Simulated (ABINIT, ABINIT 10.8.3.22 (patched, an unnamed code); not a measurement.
## Quasiparticle gap of KI (Fm-3m) in ABINIT

How does a plane-wave GW calculation on KI (Fm-3m) run from the first input to the gap?

Method: PBE and many-body steps on it, plane waves, in ABINIT 10.8.3.22 (patched build).

## 1. The starting structure

It takes space group Fm-3m (No. 225, cubic). The conventional cell has a = 7.066 Å, b = 7.066 Å, c = 7.066 Å, α = 90.00°, β = 90.00°, γ = 90.00°. Nearest to K lie 6 I at 3.53 Å. Nearest to I lie 6 K at 3.53 Å. Farther neighbours and most contacts between anions are not listed.

The cell and positions come from the Crystallography Open Database and are kept as given unless a step says otherwise. Spin-orbit coupling is left out unless a step names it.

## 2. Ground state

This step: ABINIT 10.8.3.22 (patched build); DFT, PBE, plane waves, norm-conserving pseudopotentials.

The ground-state density comes first.

Contents of run.abi:

```
acell 3*1.0 Angstrom
rprim 
  0.000000000000 3.532775000000 3.532775000000
  3.532775000000 0.000000000000 3.532775000000
  3.532775000000 3.532775000000 -0.000000000000
ntypat 2
znucl 19 53
natom 2
typat 1 2
xred 
  0.000000000000 0.000000000000 0.000000000000
  0.500000000000 0.500000000000 0.500000000000
pp_dirpath "pseudos"
pseudos "K.upf, I.upf"
ecut 33
ngkpt 6 6 6
nshiftk 1
shiftk 0 0 0
kptopt 1
chksymbreak 0
nband 13
occopt 1
tolvrs 1e-10
nstep 60
prtwf 0
optforces 0
optstress 0
indata_prefix "in"
outdata_prefix "out"
tmpdata_prefix "tmp"
```

On the command line:

```sh
abinit run.abi > log
```

Numbers of over 12 decimals in the logs are rounded to 6 here.

What it wrote:

```text
.Version 10.8.3.22 of ABINIT. v10.8.2 released Aug 2026.

 Symmetries : space group Fm -3 m (#225); Bravais cF (face-center cubic)
================================================================================
 Values of the parameters that define the memory need of the present run
     intxc =       0    ionmov =       0      iscf =       7    lmnmax =       6
     lnmax =       6     mgfft =      50  mpssoang =       3    mqgrid =    3001
     natom =       2  nloc_mem =       1    nspden =       1   nspinor =       1
    nsppol =       1      nsym =      48    n1xccc =    2501    ntypat =       2
    occopt =       1   xclevel =       2
-    mband =          13        mffmem =           1         mkmem =          16
       mpw =        5405          nfft =      125000          nkpt =          16
================================================================================
  Rough estimation (10% accuracy) of disk space for files :
================================================================================

--------------------------------------------------------------------------------
------------- Echo of variables that govern the present computation ------------
--------------------------------------------------------------------------------
 -outvars: echo values of preprocessed input variables --------
            acell      1.8897261259E+00  1.8897261259E+00  1.8897261259E+00 Bohr

      chksymbreak           0
             ecut      3.30000000E+01 Hartree
-          fftalg         112

              ixc     -101130
              kpt      0.00000000E+00  0.00000000E+00  0.00000000E+00
                       1.66666667E-01  0.00000000E+00  0.00000000E+00
                       3.33333333E-01  0.00000000E+00  0.00000000E+00
                       5.00000000E-01  0.00000000E+00  0.00000000E+00
                       1.66666667E-01  1.66666667E-01  0.00000000E+00
                       3.33333333E-01  1.66666667E-01  0.00000000E+00
                       5.00000000E-01  1.66666667E-01  0.00000000E+00
                      -3.33333333E-01  1.66666667E-01  0.00000000E+00
                      -1.66666667E-01  1.66666667E-01  0.00000000E+00
   [... 5 further rows ...]
                      -3.33333333E-01  3.33333333E-01  1.66666667E-01
                      -3.33333333E-01  5.00000000E-01  1.66666667E-01
         kptrlatt        6    0    0      0    6    0      0    0    6
          kptrlen      5.66475451E+01
P           mkmem          16
            natom           2
            nband          13
            ngfft          50      50      50
             nkpt          16
            nstep          60
             nsym          48
           ntypat           2
              occ      2.000000  2.000000  2.000000  2.000000  2.000000  2.000000
                       2.000000  2.000000  0.000000  0.000000  0.000000  0.000000
                       0.000000
        optforces           0
        optstress           0
            prtwf           0
            rprim      0.0000000000E+00  3.5327750000E+00  3.5327750000E+00
[...]
spgroup         225

           tolvrs      1.00000000E-10

             xred      0.0000000000E+00  0.0000000000E+00  0.0000000000E+00
[...]
znucl       19.00000   53.00000

================================================================================

 chkinp: Checking input parameters for consistency.

================================================================================
== DATASET  1 ==================================================================
-   mpi_nproc: 1, omp_nthreads: -1 (-1 if OMP is not activated)

--- !DatasetInfo
iteration_state: {dtset: 1, }
dimensions: {natom: 2, nkpt: 16, mband: 13, nsppol: 1, nspinor: 1, nspden: 1, mpw: 5405, }
cutoff_energies: {ecut:  33.0, pawecutdg:  -1.0, }
electrons: {nelect:   1.60000000E+01, charge:   0.00000000E+00, occopt:   1.00000000E+00, tsmear:   1.00000000E-02, }

 Real(R)+Recip(G) space primitive vectors, cartesian coordinates (Bohr,Bohr^-1):
 R(1)=  0.0000000  6.6759772  6.6759772  G(1)= -0.0748954  0.0748954  0.0748954
 R(2)=  6.6759772  0.0000000  6.6759772  G(2)=  0.0748954 -0.0748954  0.0748954
 R(3)=  6.6759772  6.6759772  0.0000000  G(3)=  0.0748954  0.0748954 -0.0748954
 Unit cell volume ucvol=  5.9507887E+02 bohr^3
 Angles (23,13,12)=  6.00000000E+01  6.00000000E+01  6.00000000E+01 degrees

 getcut: wavevector=  0.0000  0.0000  0.0000  ngfft=  50  50  50
         ecut(hartree)=     33.000   => boxcut(ratio)=   2.04876

--- Pseudopotential description ------------------------------------------------
- K Generated using ONCVPSP code by D. R. Hamann
- 19.00000   9.00000  171031                  znucl, zion, pspdat
12 -101130 2 -1 2222                          pspcod,pspxc,lmax,lloc,mmax
     nproj     2     2     2
  pspatm : epsatm=    8.42413758
         --- l  ekb(1:nproj) -->
[...]
pspatm: atomic psp has been read  and splines computed

- I Generated using ONCVPSP code by D. R. Hamann
- 53.00000   7.00000  171031                  znucl, zion, pspdat
12 -101130 2 -1 1196                          pspcod,pspxc,lmax,lloc,mmax
     nproj     2     2     2
  pspatm : epsatm=   19.17056757
         --- l  ekb(1:nproj) -->
[...]
2    4.134838    0.711910
 pspatm: atomic psp has been read  and splines computed

   4.41515282E+02                                ecore*ucvol(ha*bohr**3)
--------------------------------------------------------------------------------

_setup2: Arith. and geom. avg. npw (full set) are    5388.051    5388.035

================================================================================

--- !BeginCycle
iteration_state: {dtset: 1, }
solver: {iscf: 7, nstep: 60, nline: 4, wfoptalg: 0, }
tolerances: {tolvrs: 1.00E-10, }

     iter   Etot(hartree)      deltaE(h)  residm     vres2
 ETOT  1  -43.084150102588    -4.308E+01 2.534E-02 6.984E+01
 ETOT  2  -43.102403187570    -1.825E-02 2.146E-03 3.303E+00
 ETOT  3  -43.102515509613    -1.123E-04 1.060E-03 4.921E-01
 ETOT  4  -43.102523625817    -8.116E-06 4.845E-04 6.465E-02
 ETOT  5  -43.102525137925    -1.512E-06 6.316E-04 1.389E-03
 ETOT  6  -43.102525255408    -1.175E-07 5.937E-04 6.426E-05
 ETOT  7  -43.102525257404    -1.996E-09 7.598E-04 2.549E-06
 ETOT  8  -43.102525257520    -1.169E-10 5.321E-04 7.021E-08
 ETOT  9  -43.102525257525    -4.306E-12 5.695E-04 7.722E-10
 ETOT 10  -43.102525257523     1.549E-12 3.108E-04 2.422E-11

 At SCF step   10       vres2   =  2.42E-11 < tolvrs=  1.00E-10 =>converged.

--- !ResultsGS
iteration_state: {dtset: 1, }
comment   : Summary of ground state results
lattice_vectors:
- [  0.0000000,   6.6759772,   6.6759772, ]
- [  6.6759772,   0.0000000,   6.6759772, ]
- [  6.6759772,   6.6759772,  -0.0000000, ]
lattice_lengths: [   9.44126,    9.44126,    9.44126, ]
lattice_angles: [ 60.000,  60.000,  60.000, ] # degrees, (23, 13, 12)
lattice_volume:   5.9507887E+02
convergence: {deltae:  1.549E-12, res2:  2.422E-11, residm:  3.108E-04, diffor:  0.000E+00, }
etotal    :  -4.31025253E+01
entropy   :   0.00000000E+00
fermie    :   4.35632526E-03
cartesian_stress_tensor: null
pressure_GPa: null
xred      :
- [  0.0000E+00,   0.0000E+00,   0.0000E+00,  K]
- [  5.0000E-01,   5.0000E-01,   5.0000E-01,  I]
cartesian_forces: null
force_length_stats: {min: null, max: null, mean: null, }

 Integrated electronic density in atomic spheres:
 ------------------------------------------------
 Atom  Sphere_radius  Integrated_density
    1        2.00000          6.92264502
    2        2.00000          2.87372183
================================================================================

 ----iterations are completed or convergence reached----

 Mean square residual over all n,k,spin=   34.812E-07; max=  31.082E-05
 reduced coordinates (array xred) for    2 atoms
       0.000000000000      0.000000000000      0.000000000000
       0.500000000000      0.500000000000      0.500000000000
 rms dE/dt=  0.0000E+00; max dE/dt=  0.0000E+00; dE/dt below (all hartree)
    1       0.000000000000      0.000000000000      0.000000000000
    2       0.000000000000      0.000000000000      0.000000000000

 cartesian coordinates (angstrom) at end:
    1      0.000000     0.000000     0.000000
    2      3.532775     3.532775     3.532775
 length scales=  1.889726125908  1.889726125908  1.889726125908 bohr
              =  1.000000000000  1.000000000000  1.000000000000 angstroms
 prteigrs : about to open file out_EIG
 Fermi (or HOMO) energy (hartree) =   0.00436   Average Vxc (hartree)=  -0.26576
 Eigenvalues (hartree) for nkpt=  16  k points:
 kpt#   1, nband= 13, wtk=  0.00463, kpt=  0.0000  0.0000  0.0000 (reduced coord)
  -1.04300   -0.43616   -0.43616   -0.43616   -0.38166    0.00436    0.00436    0.00436
   0.14997    0.24342    0.24342    0.24342    0.26985
 prteigrs : prtvol=0 or 1, do not print more k-points.

--- !EnergyTerms
iteration_state     : {dtset: 1, }
comment             : Components of total free energy in Hartree
kinetic             :  1.34667133953277E+01
hartree             :  9.56437515154620E+00
xc                  : -1.04106413033510E+01
Ewald energy        : -2.74618377792638E+01
psp_core            :  7.41944137873510E-01
local_psp           : -3.51497426630675E+01
non_local_psp       :  6.14666380341158E+00
total_energy        : -4.31025252575232E+01
total_energy_eV     : -1.17287946295962E+03
band_energy         : -5.55993678185032E+00

== END DATASET(S) ==============================================================
================================================================================

 -outvars: echo values of variables after computation  --------
           etotal     -4.3102525258E+01
            nband          13
             nkpt          16
          spgroup         225
 [... the other variables as echoed above ...]

 Calculation completed.
```

Elapsed: 31 s, on 1 MPI rank of Arm Neoverse V2, shared host; peak memory 0.1 GiB.

Numbers from this step:

- total energy: -1172.8795 eV
- gap: 3.962 eV
- k of the valence top: 0, 0, 0
- k of the conduction bottom: 0, 0, 0
- least direct gap: 3.962 eV

The gap is direct, at Γ.

(Part 1 of 3 ends here.)

[Paths, hosts, dates, memory and timing lines, banners, echoed tables and standing remarks are left out of the program output.]

[Logs are printed without paths, hosts, clocks, repeated set-up lines and the standing remarks that a program may print on its own settings, such as how far it seeks lower states.]

[Runs of the session that timed out or met a known fault of the program may be left out.]

[Hosts, paths, dates, database ids (printed as entryN), source tags and the programs' standing remarks are cut or masked in the printed files.]

[G0W0 gaps are taken among the corrected bands and points alone; a level outside them can change the order at an edge.]

[Where the unnamed code stands beside ABINIT at settings called matched, ABINIT's density can come from a denser mesh and the files from another edition; pairs whose starting gaps differed by over 0.03 eV were left out, so agreement reads better than it is.]
